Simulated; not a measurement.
# Magnetic state of FeCl3 from several starts

Does FeCl3 prefer parallel or opposed moments?

Method: LDA; plane-wave spin-polarised DFT, collinear, default PAW files, self-consistent single point.

### 1. Set-up

It takes space group P1 (No. 1, triclinic). Conventional cell: a = 3.755 Å, b = 7.592 Å, c = 8.877 Å, α = 95.03°, β = 94.09°, γ = 102.74°. Nearest to Fe lie 4 Cl at 2.14 to 2.36 Å. Nearest to Fe lie 4 Cl at 2.12 to 2.34 Å. Cl has 1 Fe at 2.14 Å nearest. Nearest to Cl lie 1 Fe at 2.12 Å. Nearest to Cl lie 2 Fe at 2.34 to 2.36 Å. Nearest to Cl lie 1 Fe at 2.14 Å. Farther neighbours and most contacts between anions are not listed.

### 2. Start 1: ferro ++

The density is converged from the given moments; the state reached depends on that start.

All moments start parallel, the simplest order.

Input file input.yaml:

```yaml
crystal:
  lattice:
    - [3.755022, 0.0, 0.0]
    - [-1.673611, 7.404863, 0.0]
    - [-0.632853, -0.941632, 8.804545]
  atoms:
    - { symbol: Fe, position: [0.41735, 0.493254, 0.140954], spin: 4.0 }
    - { symbol: Fe, position: [0.614899, 0.789541, 0.660606], spin: 4.0 }
    - { symbol: Cl, position: [0.178344, 0.23152, 0.204887] }
    - { symbol: Cl, position: [0.675321, 0.993388, 0.509791] }
    - { symbol: Cl, position: [0.011906, 0.67188, 0.21451] }
    - { symbol: Cl, position: [0.426988, 0.45787, 0.899783] }
    - { symbol: Cl, position: [0.163135, 0.847312, 0.814779] }
    - { symbol: Cl, position: [0.530908, 0.523986, 0.536756] }
magnetization:
  spin_polarized: true
kpoints:
  mp_grid: { grid: [8, 4, 4] }
hamiltonian:
  xc: lda
scf:
  occupations: { method: fermi_dirac, width: 0.1 }
  lower_state_search: "off"
checkpoint:
  write: ground.run
  compress: false
  write_wavefunctions: false
  write_every: 100000
```

Launch:

```bash
$ dft run input.yaml --threads 4 --pin off --max-ram 8192MiB --backend cpu --events-out ev --progress --plain --runs-dir out
```

Numbers of over 12 decimals in the logs are rounded to 6 here.

What it wrote:

```text
Engine: dft, aarch64-unknown-linux-gnu
Pseudopotentials: kind: paw
Pseudopotential: Fe, paw, valence charge 16, recommended cutoff 420 eV (normal), Fe.paw
Pseudopotential: Cl, paw, valence charge 7, recommended cutoff 420 eV (normal), Cl.paw
Functional definition: SPW92
  exchange = slater_x
  correlation = pw_c
Crystal: 8 atoms, lattice volume = 244.814 Å³
Basis set: ecut = 420 eV, 4809 PW (Γ)
Bands: 50, of which v1, the nominal top of the filled ones, is band 37 counted from 1 (36 counted from 0)
Symmetry: 1 space group operations
Space group: P1 (ITA 1), of the structure as read, at distance tolerance 6.3e-5 Å
Magnetic group: BNS 1.1 (UNI 1), of the structure as read, at distance tolerance 6.3e-5 Å
k-points: 68 of 128 (time reversal used)
Non-local potential: Fe, projectors of the file, l = 0: 3, l = 1: 2, l = 2: 3, l = 3: 1
Non-local potential: Cl, projectors of the file, l = 0: 2, l = 1: 2, l = 2: 2
PAW form: soft (Blöchl's): semilocal exchange-correlation on the pseudo side does not see the compensation charge
PAW frozen core: Fe, regenerated for the run's functional, and the local potential with it (the file was generated under x = pbe(κ = 0.804, μ = 0.219515), c = pbe(β = 0.066725))
PAW frozen core: Cl, regenerated for the run's functional, and the local potential with it (the file was generated under x = pbe(κ = 0.804, μ = 0.219515), c = pbe(β = 0.066725))
PAW one-centre angular grid: Fe, 590 points (default); XC on 64 Gauss nodes
PAW one-centre angular grid: Cl, 110 points (default); XC on 64 Gauss nodes
Initial density: superposition of atomic densities (chi_scale 0.1, normalization cell, long waves kept (reshape's long-wave potential 0.20 eV rms))
Starting moments: Σ|m| = 8 μB on 2 of 8 sites
Initial wavefunctions: pseudopotential atomic-orbital guess
Functional: x = slater, c = lda
SCF iter   1: F=—  HF=-15115.697063 eV  |F-HF|=—  |Δ(HF+E_count)|=         —  Δρ=1.78e-1 (↑2.61e-2 ↓1.78e-1)  dr2=1.43e2  dr2_m=1.47e1  M=4.687 μB ∫|m|=4.720 μB  β_m=0.30  ethr=3.10e-3  ⟨swp⟩=7.5  Hψ=31006  notcnv=0  defer=175
preconditioner: auto → none  [metal: Δε(μ)=0.001 eV  Ē_g=9.926 eV  σ=0.100 eV  W_gap=0.00  n_scr=48 (ndim 8)  ℏωp=18.1 eV  f_vac=0.194  D(μ)=14.50/eV (n_scr^D=134)  sad-step TF]
SCF iter   2: F=—  HF=-15115.515087 eV  |F-HF|=—  |Δ(HF+E_count)|=   1.82e-1  Δρ=8.12e-2 (↑5.91e-2 ↓8.12e-2)  dr2=3.64e1  dr2_m=4.97e-1  M=9.997 μB ∫|m|=10.001 μB  β_m=0.30  ethr=3.10e-3  ⟨swp⟩=4.1  Hψ=17228  notcnv=0  defer=336
preconditioner: auto → Resta (q_TF=auto, 2.235 Å⁻¹)  ε∞=3.9  [insulator: Δε(μ)=1.172 eV  Ē_g=10.650 eV  σ=0.100 eV  W_gap=0.99  n_scr=48 (ndim 8)  ℏωp=18.1 eV  f_vac=0.172  D(μ)=0.03/eV (n_scr^D=0)  ε∞_Penn≈3.9]
spin=Collinear: Resta preconditioning applied to the charge; magnetization (m = ρ↑ − ρ↓) channel mixes plain (no charge-response kernel on spin).
SCF iter   3: F=—  HF=-15109.416739 eV  |F-HF|=—  |Δ(HF+E_count)|=    6.10e0  Δρ=4.54e-2 (↑2.28e-2 ↓4.54e-2)  dr2=8.99e0  dr2_m=4.16e-1  M=9.991 μB ∫|m|=9.993 μB  β_m=0.30  ethr=3.10e-3  ⟨swp⟩=3.2  Hψ=15585  notcnv=0  defer=323
Mixer restart at iter 3: flushing history
spin-set hold released at iteration 3 (the charge has settled, or the pull on large starting moments outlasts its swing): the magnetisation degrees of freedom join the quasi-Newton model from the next iteration; the mixer history was flushed
SCF iter   4: F=—  HF=-15108.442937 eV  |F-HF|=—  |Δ(HF+E_count)|=   9.74e-1  Δρ=3.09e-2 (↑6.93e-3 ↓3.09e-2)  dr2=4.46e0  dr2_m=5.44e-1  M=9.461 μB ∫|m|=9.464 μB  β_m=0.25  ethr=3.10e-3  ⟨swp⟩=3.0  Hψ=15261  notcnv=0  defer=320
SCF iter   5: F=—  HF=-15108.161169 eV  |F-HF|=—  |Δ(HF+E_count)|=   2.82e-1  Δρ=1.50e-2 (↑7.95e-3 ↓1.50e-2)  dr2=7.24e-1  dr2_m=1.07e-1  M=9.929 μB ∫|m|=9.932 μB  β_m=0.40  ethr=3.10e-3  ⟨swp⟩=3.0  Hψ=9424  notcnv=0  defer=320
SCF iter   6: F=—  HF=-15108.167711 eV  |F-HF|=—  |Δ(HF+E_count)|=   6.54e-3  Δρ=1.21e-2 (↑4.18e-3 ↓1.21e-2)  dr2=7.12e-1  dr2_m=7.10e-2  M=9.757 μB ∫|m|=9.765 μB  β_m=0.35  ethr=9.79e-4  ⟨swp⟩=3.0  Hψ=12127  notcnv=0  defer=303
SCF iter   7: F=—  HF=-15108.176270 eV  |F-HF|=—  |Δ(HF+E_count)|=   8.56e-3  Δρ=1.22e-2 (↑2.34e-3 ↓1.22e-2)  dr2=6.21e-1  dr2_m=6.68e-2  M=9.801 μB ∫|m|=9.812 μB  β_m=0.27  ethr=9.62e-4  ⟨swp⟩=2.4  Hψ=10002  notcnv=0  defer=305
SCF iter   8: F=—  HF=-15108.136496 eV  |F-HF|=—  |Δ(HF+E_count)|=   3.98e-2  Δρ=3.29e-3 (↑9.25e-4 ↓3.29e-3)  dr2=4.30e-2  dr2_m=5.81e-3  M=9.885 μB ∫|m|=9.896 μB  β_m=0.46  ethr=8.39e-4  ⟨swp⟩=1.9  Hψ=7356  notcnv=0  defer=305
SCF iter   9: F=—  HF=-15108.133682 eV  |F-HF|=—  |Δ(HF+E_count)|=   2.81e-3  Δρ=5.49e-4 (↑4.78e-4 ↓5.49e-4)  dr2=2.22e-3  dr2_m=1.56e-4  M=9.902 μB ∫|m|=9.914 μB  β_m=0.53  ethr=5.82e-5  ⟨swp⟩=1.6  Hψ=7460  notcnv=0  defer=302
SCF iter  10: F=—  HF=-15108.133956 eV  |F-HF|=—  |Δ(HF+E_count)|=   2.74e-4  Δρ=6.06e-4 (↑1.55e-4 ↓6.06e-4)  dr2=1.15e-3  dr2_m=2.62e-4  M=9.898 μB ∫|m|=9.910 μB  β_m=0.69  ethr=3.00e-6  ⟨swp⟩=1.7  Hψ=8279  notcnv=0  defer=302
SCF iter  11: F=—  HF=-15108.134045 eV  |F-HF|=—  |Δ(HF+E_count)|=   8.96e-5  Δρ=3.55e-4 (↑7.15e-5 ↓3.55e-4)  dr2=3.92e-4  dr2_m=7.80e-5  M=9.899 μB ∫|m|=9.911 μB  β_m=0.68  ethr=1.56e-6  ⟨swp⟩=1.0  Hψ=6495  notcnv=0  defer=302
SCF iter  12: F=—  HF=-15108.134048 eV  |F-HF|=—  |Δ(HF+E_count)|=   2.42e-6  Δρ=1.03e-4 (↑2.77e-5 ↓1.03e-4)  dr2=3.56e-5  dr2_m=6.50e-6  M=9.899 μB ∫|m|=9.912 μB  β_m=0.75  ethr=5.29e-7  ⟨swp⟩=1.0  Hψ=6506  notcnv=0  defer=302
SCF iter  13: F=—  HF=-15108.133682 eV  |F-HF|=—  |Δ(HF+E_count)|=   3.65e-4  Δρ=1.90e-5 (↑1.42e-5 ↓1.90e-5)  dr2=2.28e-6  dr2_m=2.09e-7  M=9.900 μB ∫|m|=9.913 μB  β_m=0.82  ethr=4.82e-8  ⟨swp⟩=1.9  Hψ=8589  notcnv=0  defer=302
SCF iter  14: F=—  HF=-15108.133683 eV  |F-HF|=—  |Δ(HF+E_count)|=   3.69e-7  Δρ=8.40e-6 (↑5.03e-6 ↓8.40e-6)  dr2=5.32e-7  dr2_m=1.96e-8  M=9.900 μB ∫|m|=9.912 μB  β_m=0.75  ethr=3.08e-9  ⟨swp⟩=2.4  Hψ=9161  notcnv=0  defer=302
SCF iter  15: F=-15108.133683 eV  HF=-15108.133683 eV  |F-HF|=3.88e-8  |Δ(HF+E_count)|=   1.43e-8  Δρ=3.21e-6 (↑1.20e-6 ↓3.21e-6)  dr2=6.24e-8  dr2_m=3.59e-9  M=9.900 μB ∫|m|=9.912 μB  ethr=1.35e-10  ⟨swp⟩=1.5  Hψ=17296  notcnv=0
SCF 1 converged in 15 iterations: F = -15108.133683 eV  dr2 = 6.24e-8
  greatest PAW one-centre occupation: 1.005 electrons in one spin orbital (limit 2), on the Fe atom at site 1 (counted from 0), in its partial waves of l = 1
SCF converged after 15 iterations
Magnetization: 9.8997 μB (41.9499 up, 32.0501 down)
Absolute magnetization: 9.9124 μB (∫|ρ↑−ρ↓|, with the PAW one-centre terms)
Spin contamination: 0.0217 ħ² per cell (⟨S²⟩ above its minimum at these occupations)
Per-site moments (μB) at R_I (Å): [(3.485301, 0.880857), (3.483282, 0.874161), (0.256710, 0.880857), (0.274014, 0.874161), (0.212258, 0.965618), (0.263372, 0.881976), (0.217196, 0.958421), (0.253920, 0.889869)]
Free energy (F): -15108.133683 eV
Harris-Foulkes:  -15108.133683 eV  (|F-HF|=3.88e-8)
Internal energy: -15108.088663 eV  (E = F + TS)
E sigma→0 (E₀):  -15108.111173 eV
Entropy (-TS):   -0.045019 eV (-5.627 meV/atom)
Fermi energy:    0.868784 eV
--- Per-component energies (eV) ---
  E_band       = -1220.520389
  E_kinetic    = 1636.968020
  E_local      = -10949.850431  (includes V_loc(G=0)·N_el)
  E_nonlocal   = 640.525837
  E_hartree    = 4526.725126
  E_xc         = -855.344295
  E_vxc        = -1013.060606  (∫ρ·V_xc dr)
  E_paw        = -6365.286175  (= ΣΔE_a)
  E_vpaw       = -588.535234  (= ΣTr[D̂ρ^β])
  E_aug_tail   = 0.002275  (compensation charges beyond the density's cutoff)
  E_ewald      = -3743.775042
  E_core_change = 1.946022  (= ΣΔE_core)
  E_smearing   = -0.045019  (= −TS)
  E_closure    = 0.000000  (closes the sum)
  Σ components = -15108.133683   (vs F -15108.133683, Δ=0.00e0)
```

Wall time 50 s (4 threads of Arm Neoverse V1, shared host); peak memory 1.2 GiB.

Site moment by atom:

```
atom  site moment (μB)
 Fe1              3.49
 Fe2              3.48
 Cl3              0.26
 Cl4              0.27
 Cl5              0.21
 Cl6              0.26
 Cl7              0.22
 Cl8              0.25
```

The run ends ferromagnetic, with moments up to 3.49 μB.

### 3. Order 2, typed as antiferro q=(1/2,0,1/2) +−−+

Wavevectors q are in fractions of the reciprocal vectors of the first cell as typed.

Opposed moments come next.

The cell is doubled to 16 atoms to hold this order.

Input file input.yaml:

```yaml
crystal:
  lattice:
    - [7.510044, 0.0, 0.0]
    - [-1.673611, 7.404863, 0.0]
    - [3.122169, -0.941632, 8.804545]
  atoms:
    - { symbol: Fe, position: [0.138198, 0.493254, 0.140954], spin: 4.0 }
    - { symbol: Fe, position: [0.638198, 0.493254, 0.140954], spin: -4.0 }
    - { symbol: Fe, position: [0.9771465, 0.789541, 0.660606], spin: -4.0 }
    - { symbol: Fe, position: [0.4771465, 0.789541, 0.660606], spin: 4.0 }
    - { symbol: Cl, position: [0.9867285, 0.23152, 0.204887] }
    - { symbol: Cl, position: [0.4867285, 0.23152, 0.204887] }
    - { symbol: Cl, position: [0.082765, 0.993388, 0.509791] }
    - { symbol: Cl, position: [0.582765, 0.993388, 0.509791] }
    - { symbol: Cl, position: [0.898698, 0.67188, 0.21451] }
    - { symbol: Cl, position: [0.398698, 0.67188, 0.21451] }
    - { symbol: Cl, position: [0.7636025, 0.45787, 0.899783] }
    - { symbol: Cl, position: [0.2636025, 0.45787, 0.899783] }
    - { symbol: Cl, position: [0.674178, 0.847312, 0.814779] }
    - { symbol: Cl, position: [0.174178, 0.847312, 0.814779] }
    - { symbol: Cl, position: [0.997076, 0.523986, 0.536756] }
    - { symbol: Cl, position: [0.497076, 0.523986, 0.536756] }
magnetization:
  spin_polarized: true
kpoints:
  mp_grid: { grid: [5, 4, 4] }
hamiltonian:
  xc: lda
scf:
  occupations: { method: fermi_dirac, width: 0.1 }
  lower_state_search: "off"
checkpoint:
  write: ground.run
  compress: false
  write_wavefunctions: false
  write_every: 100000
```

What it wrote:

```text
[...]
Crystal: 16 atoms, lattice volume = 489.628 Å³
Basis set: ecut = 420 eV, 9605 PW (Γ)
Bands: 99, of which v1, the nominal top of the filled ones, is band 74 counted from 1 (73 counted from 0)
Symmetry: 1 space group operations
[...]
k-points: 42 of 80 (time reversal used)
[...]
Starting moments: Σ|m| = 16 μB on 4 of 16 sites
Starting magnetic order: antiferromagnet; a translation exchanges its spin sublattices: spin-degenerate at every k-point
[...]
SCF iter   1: F=—  HF=-30231.452074 eV  |F-HF|=—  |Δ(HF+E_count)|=         —  Δρ=1.25e-1 (↑1.25e-1 ↓1.25e-1)  dr2=2.75e2  dr2_m=2.87e1  M=0.000 μB ∫|m|=9.556 μB  β_m=0.30  ethr=3.10e-3  ⟨swp⟩=7.1  Hψ=17836  notcnv=0  defer=181
[...]
SCF iter  15: F=-30216.674207 eV  HF=-30216.674207 eV  |F-HF|=1.25e-8  |Δ(HF+E_count)|=   2.06e-7  Δρ=1.32e-6 (↑1.32e-6 ↓1.32e-6)  dr2=4.59e-8  dr2_m=1.71e-9  M=0.000 μB ∫|m|=18.352 μB  ethr=6.76e-11  ⟨swp⟩=2.0  Hψ=7433  notcnv=0
SCF 1 converged in 15 iterations: F = -30216.674207 eV  dr2 = 4.59e-8
[...]
SCF converged after 15 iterations
Magnetization: 0.0000 μB (74.0000 up, 74.0000 down)
Absolute magnetization: 18.3536 μB (∫|ρ↑−ρ↓|, with the PAW one-centre terms)
[...]
Per-site moments (μB) at R_I (Å): [(3.427528, 0.880857), (-3.427528, 0.880857), (-3.416981, 0.874161), (3.416981, 0.874161), (0.234512, 0.880857), (-0.234512, 0.880857), (-0.257059, 0.874161), (0.257059, 0.874161), (0.019740, 0.965618), (-0.019740, 0.965618), (-0.245619, 0.881976), (0.245619, 0.881976), (0.010688, 0.958421), (-0.010688, 0.958421), (-0.234746, 0.889869), (0.234746, 0.889869)]
Free energy (F): -30216.674207 eV
[...]
Internal energy: -30216.632189 eV  (E = F + TS)
E sigma→0 (E₀):  -30216.653198 eV
Entropy (-TS):   -0.042018 eV (-2.626 meV/atom)
Fermi energy:    0.956260 eV
[...]
```

It took 74 s on 4 threads; peak memory 2.6 GiB; 4.9 min of CPU time.

Site moment by atom:

```
atom  site moment (μB)
 Fe1              3.43
 Fe2             -3.43
 Fe3             -3.42
 Fe4              3.42
 Cl5              0.23
 Cl6             -0.23
 Cl7             -0.26
 Cl8              0.26
 Cl9              0.02
Cl10             -0.02
Cl11             -0.25
Cl12              0.25
Cl13              0.01
Cl14             -0.01
Cl15             -0.23
Cl16              0.23
```

The run ends antiferromagnetic, with moments up to 3.43 μB, 25.4 meV an atom below the first run in free energy.

### 4. Start 3: antiferro +−

A self-consistent run from these starting moments shows which magnetic state they lead to.

input.yaml, the sections that differ from step 3:

```yaml
crystal:
  lattice:
    - [3.755022, 0.0, 0.0]
    - [-1.673611, 7.404863, 0.0]
    - [-0.632853, -0.941632, 8.804545]
  atoms:
    - { symbol: Fe, position: [0.41735, 0.493254, 0.140954], spin: 4.0 }
    - { symbol: Fe, position: [0.614899, 0.789541, 0.660606], spin: -4.0 }
    - { symbol: Cl, position: [0.178344, 0.23152, 0.204887] }
    - { symbol: Cl, position: [0.675321, 0.993388, 0.509791] }
    - { symbol: Cl, position: [0.011906, 0.67188, 0.21451] }
    - { symbol: Cl, position: [0.426988, 0.45787, 0.899783] }
    - { symbol: Cl, position: [0.163135, 0.847312, 0.814779] }
    - { symbol: Cl, position: [0.530908, 0.523986, 0.536756] }
kpoints:
  mp_grid: { grid: [8, 4, 4] }
# magnetization, hamiltonian, scf, checkpoint: as in step 3
```

What it wrote:

```text
[...]
Crystal: 8 atoms, lattice volume = 244.814 Å³
Basis set: ecut = 420 eV, 4809 PW (Γ)
Bands: 50, of which v1, the nominal top of the filled ones, is band 37 counted from 1 (36 counted from 0)
Symmetry: 1 space group operations
[...]
k-points: 68 of 128 (time reversal used)
[...]
Starting moments: Σ|m| = 8 μB on 2 of 8 sites
[...]
Per-site moments (μB) at R_I (Å): [(3.477285, 0.880857), (-3.473168, 0.874161), (0.245383, 0.880857), (-0.264693, 0.874161), (0.205067, 0.965618), (0.244539, 0.881976), (-0.207030, 0.958421), (-0.229271, 0.889869)]
Free energy (F): -15108.163921 eV
[...]
Internal energy: -15108.126490 eV  (E = F + TS)
E sigma→0 (E₀):  -15108.145206 eV
Entropy (-TS):   -0.037432 eV (-4.679 meV/atom)
Fermi energy:    0.855292 eV
[...]
[key lines of the parts left out:]
SCF converged after 18 iterations
Magnetization: -0.0177 μB (36.9912 up, 37.0088 down)
```

Run time: 70 s. Hardware: 4 threads; peak memory 1.3 GiB.

Site moment by atom:

```
atom  site moment (μB)
 Fe1              3.48
 Fe2             -3.47
 Cl3              0.25
 Cl4             -0.26
 Cl5              0.21
 Cl6              0.24
 Cl7             -0.21
 Cl8             -0.23
```

The run ends antiferromagnetic, with moments up to 3.48 μB, 3.78 meV an atom below the first run in free energy.

### 5. Start 4: antiferro q=(0,0,1/2) +−+−

This order needs a doubled cell of 16 atoms.

Input file input.yaml:

```yaml
crystal:
  lattice:
    - [3.755022, 0.0, 0.0]
    - [-1.673611, 7.404863, 0.0]
    - [-1.265706, -1.883264, 17.60909]
  atoms:
    - { symbol: Fe, position: [0.41735, 0.493254, 0.070477], spin: 4.0 }
    - { symbol: Fe, position: [0.41735, 0.493254, 0.570477], spin: -4.0 }
    - { symbol: Fe, position: [0.614899, 0.789541, 0.330303], spin: 4.0 }
    - { symbol: Fe, position: [0.614899, 0.789541, 0.830303], spin: -4.0 }
    - { symbol: Cl, position: [0.178344, 0.23152, 0.1024435] }
    - { symbol: Cl, position: [0.178344, 0.23152, 0.6024435] }
    - { symbol: Cl, position: [0.675321, 0.993388, 0.2548955] }
    - { symbol: Cl, position: [0.675321, 0.993388, 0.7548955] }
    - { symbol: Cl, position: [0.011906, 0.67188, 0.107255] }
    - { symbol: Cl, position: [0.011906, 0.67188, 0.607255] }
    - { symbol: Cl, position: [0.426988, 0.45787, 0.4498915] }
    - { symbol: Cl, position: [0.426988, 0.45787, 0.9498915] }
    - { symbol: Cl, position: [0.163135, 0.847312, 0.4073895] }
    - { symbol: Cl, position: [0.163135, 0.847312, 0.9073895] }
    - { symbol: Cl, position: [0.530908, 0.523986, 0.268378] }
    - { symbol: Cl, position: [0.530908, 0.523986, 0.768378] }
magnetization:
  spin_polarized: true
kpoints:
  mp_grid: { grid: [8, 4, 2] }
hamiltonian:
  xc: lda
scf:
  occupations: { method: fermi_dirac, width: 0.1 }
  lower_state_search: "off"
checkpoint:
  write: ground.run
  compress: false
  write_wavefunctions: false
  write_every: 100000
```

What it wrote:

```text
[...]
Crystal: 16 atoms, lattice volume = 489.628 Å³
Basis set: ecut = 420 eV, 9595 PW (Γ)
Bands: 99, of which v1, the nominal top of the filled ones, is band 74 counted from 1 (73 counted from 0)
Symmetry: 1 space group operations
[...]
k-points: 36 of 64 (time reversal used)
[...]
Starting moments: Σ|m| = 16 μB on 4 of 16 sites
[...]
Free energy (F): -30216.296626 eV
[...]
Internal energy: -30216.212296 eV  (E = F + TS)
E sigma→0 (E₀):  -30216.254461 eV
Entropy (-TS):   -0.084330 eV (-5.271 meV/atom)
Fermi energy:    0.864461 eV
[...]
[key lines of the parts left out:]
SCF converged after 16 iterations
Magnetization: 0.0000 μB (74.0000 up, 74.0000 down)
```

It took 65 s on 4 threads; peak memory 2.5 GiB.

The run ends antiferromagnetic, with moments up to 3.48 μB, 1.83 meV an atom below the first run in free energy.

### 6. Order 5, typed as antiferro q=(1/2,0,1/2) +−+−

This order needs a doubled cell of 16 atoms.

Input file input.yaml:

```yaml
crystal:
  lattice:
    - [7.510044, 0.0, 0.0]
    - [-1.673611, 7.404863, 0.0]
    - [3.122169, -0.941632, 8.804545]
  atoms:
    - { symbol: Fe, position: [0.138198, 0.493254, 0.140954], spin: 4.0 }
    - { symbol: Fe, position: [0.638198, 0.493254, 0.140954], spin: -4.0 }
    - { symbol: Fe, position: [0.9771465, 0.789541, 0.660606], spin: 4.0 }
    - { symbol: Fe, position: [0.4771465, 0.789541, 0.660606], spin: -4.0 }
    - { symbol: Cl, position: [0.9867285, 0.23152, 0.204887] }
    - { symbol: Cl, position: [0.4867285, 0.23152, 0.204887] }
    - { symbol: Cl, position: [0.082765, 0.993388, 0.509791] }
    - { symbol: Cl, position: [0.582765, 0.993388, 0.509791] }
    - { symbol: Cl, position: [0.898698, 0.67188, 0.21451] }
    - { symbol: Cl, position: [0.398698, 0.67188, 0.21451] }
    - { symbol: Cl, position: [0.7636025, 0.45787, 0.899783] }
    - { symbol: Cl, position: [0.2636025, 0.45787, 0.899783] }
    - { symbol: Cl, position: [0.674178, 0.847312, 0.814779] }
    - { symbol: Cl, position: [0.174178, 0.847312, 0.814779] }
    - { symbol: Cl, position: [0.997076, 0.523986, 0.536756] }
    - { symbol: Cl, position: [0.497076, 0.523986, 0.536756] }
magnetization:
  spin_polarized: true
kpoints:
  mp_grid: { grid: [5, 4, 4] }
hamiltonian:
  xc: lda
scf:
  occupations: { method: fermi_dirac, width: 0.1 }
  lower_state_search: "off"
checkpoint:
  write: ground.run
  compress: false
  write_wavefunctions: false
  write_every: 100000
```

What it wrote:

```text
[...]
Crystal: 16 atoms, lattice volume = 489.628 Å³
Basis set: ecut = 420 eV, 9605 PW (Γ)
Bands: 99, of which v1, the nominal top of the filled ones, is band 74 counted from 1 (73 counted from 0)
Symmetry: 1 space group operations
[...]
k-points: 42 of 80 (time reversal used)
[...]
Starting moments: Σ|m| = 16 μB on 4 of 16 sites
[...]
Free energy (F): -30216.687754 eV
[...]
Internal energy: -30216.647969 eV  (E = F + TS)
E sigma→0 (E₀):  -30216.667862 eV
Entropy (-TS):   -0.039785 eV (-2.487 meV/atom)
Fermi energy:    0.951588 eV
[...]
[key lines of the parts left out:]
SCF converged after 15 iterations
Magnetization: 0.0000 μB (74.0000 up, 74.0000 down)
```

It took 72 s on 4 threads; peak memory 2.6 GiB; 4.7 min of CPU time.

The run ends antiferromagnetic, with moments up to 3.43 μB, 26.3 meV an atom below the first run in free energy.

[end of part 1 of 2]

[Logs and program files are shortened in this print: banners, set-up blocks, solver, clock and traceback lines can be left out without a mark of their own.]

[Logs are printed without paths, hosts, clocks, repeated set-up lines and the standing remarks that a program may print on its own settings, such as how far it seeks lower states.]

[Hosts, paths, dates, database ids (printed as entryN), source tags and the programs' standing remarks are cut or masked in the printed files.]

[Where a cell is said to come from a database of computed structures, the database is the Materials Project.]
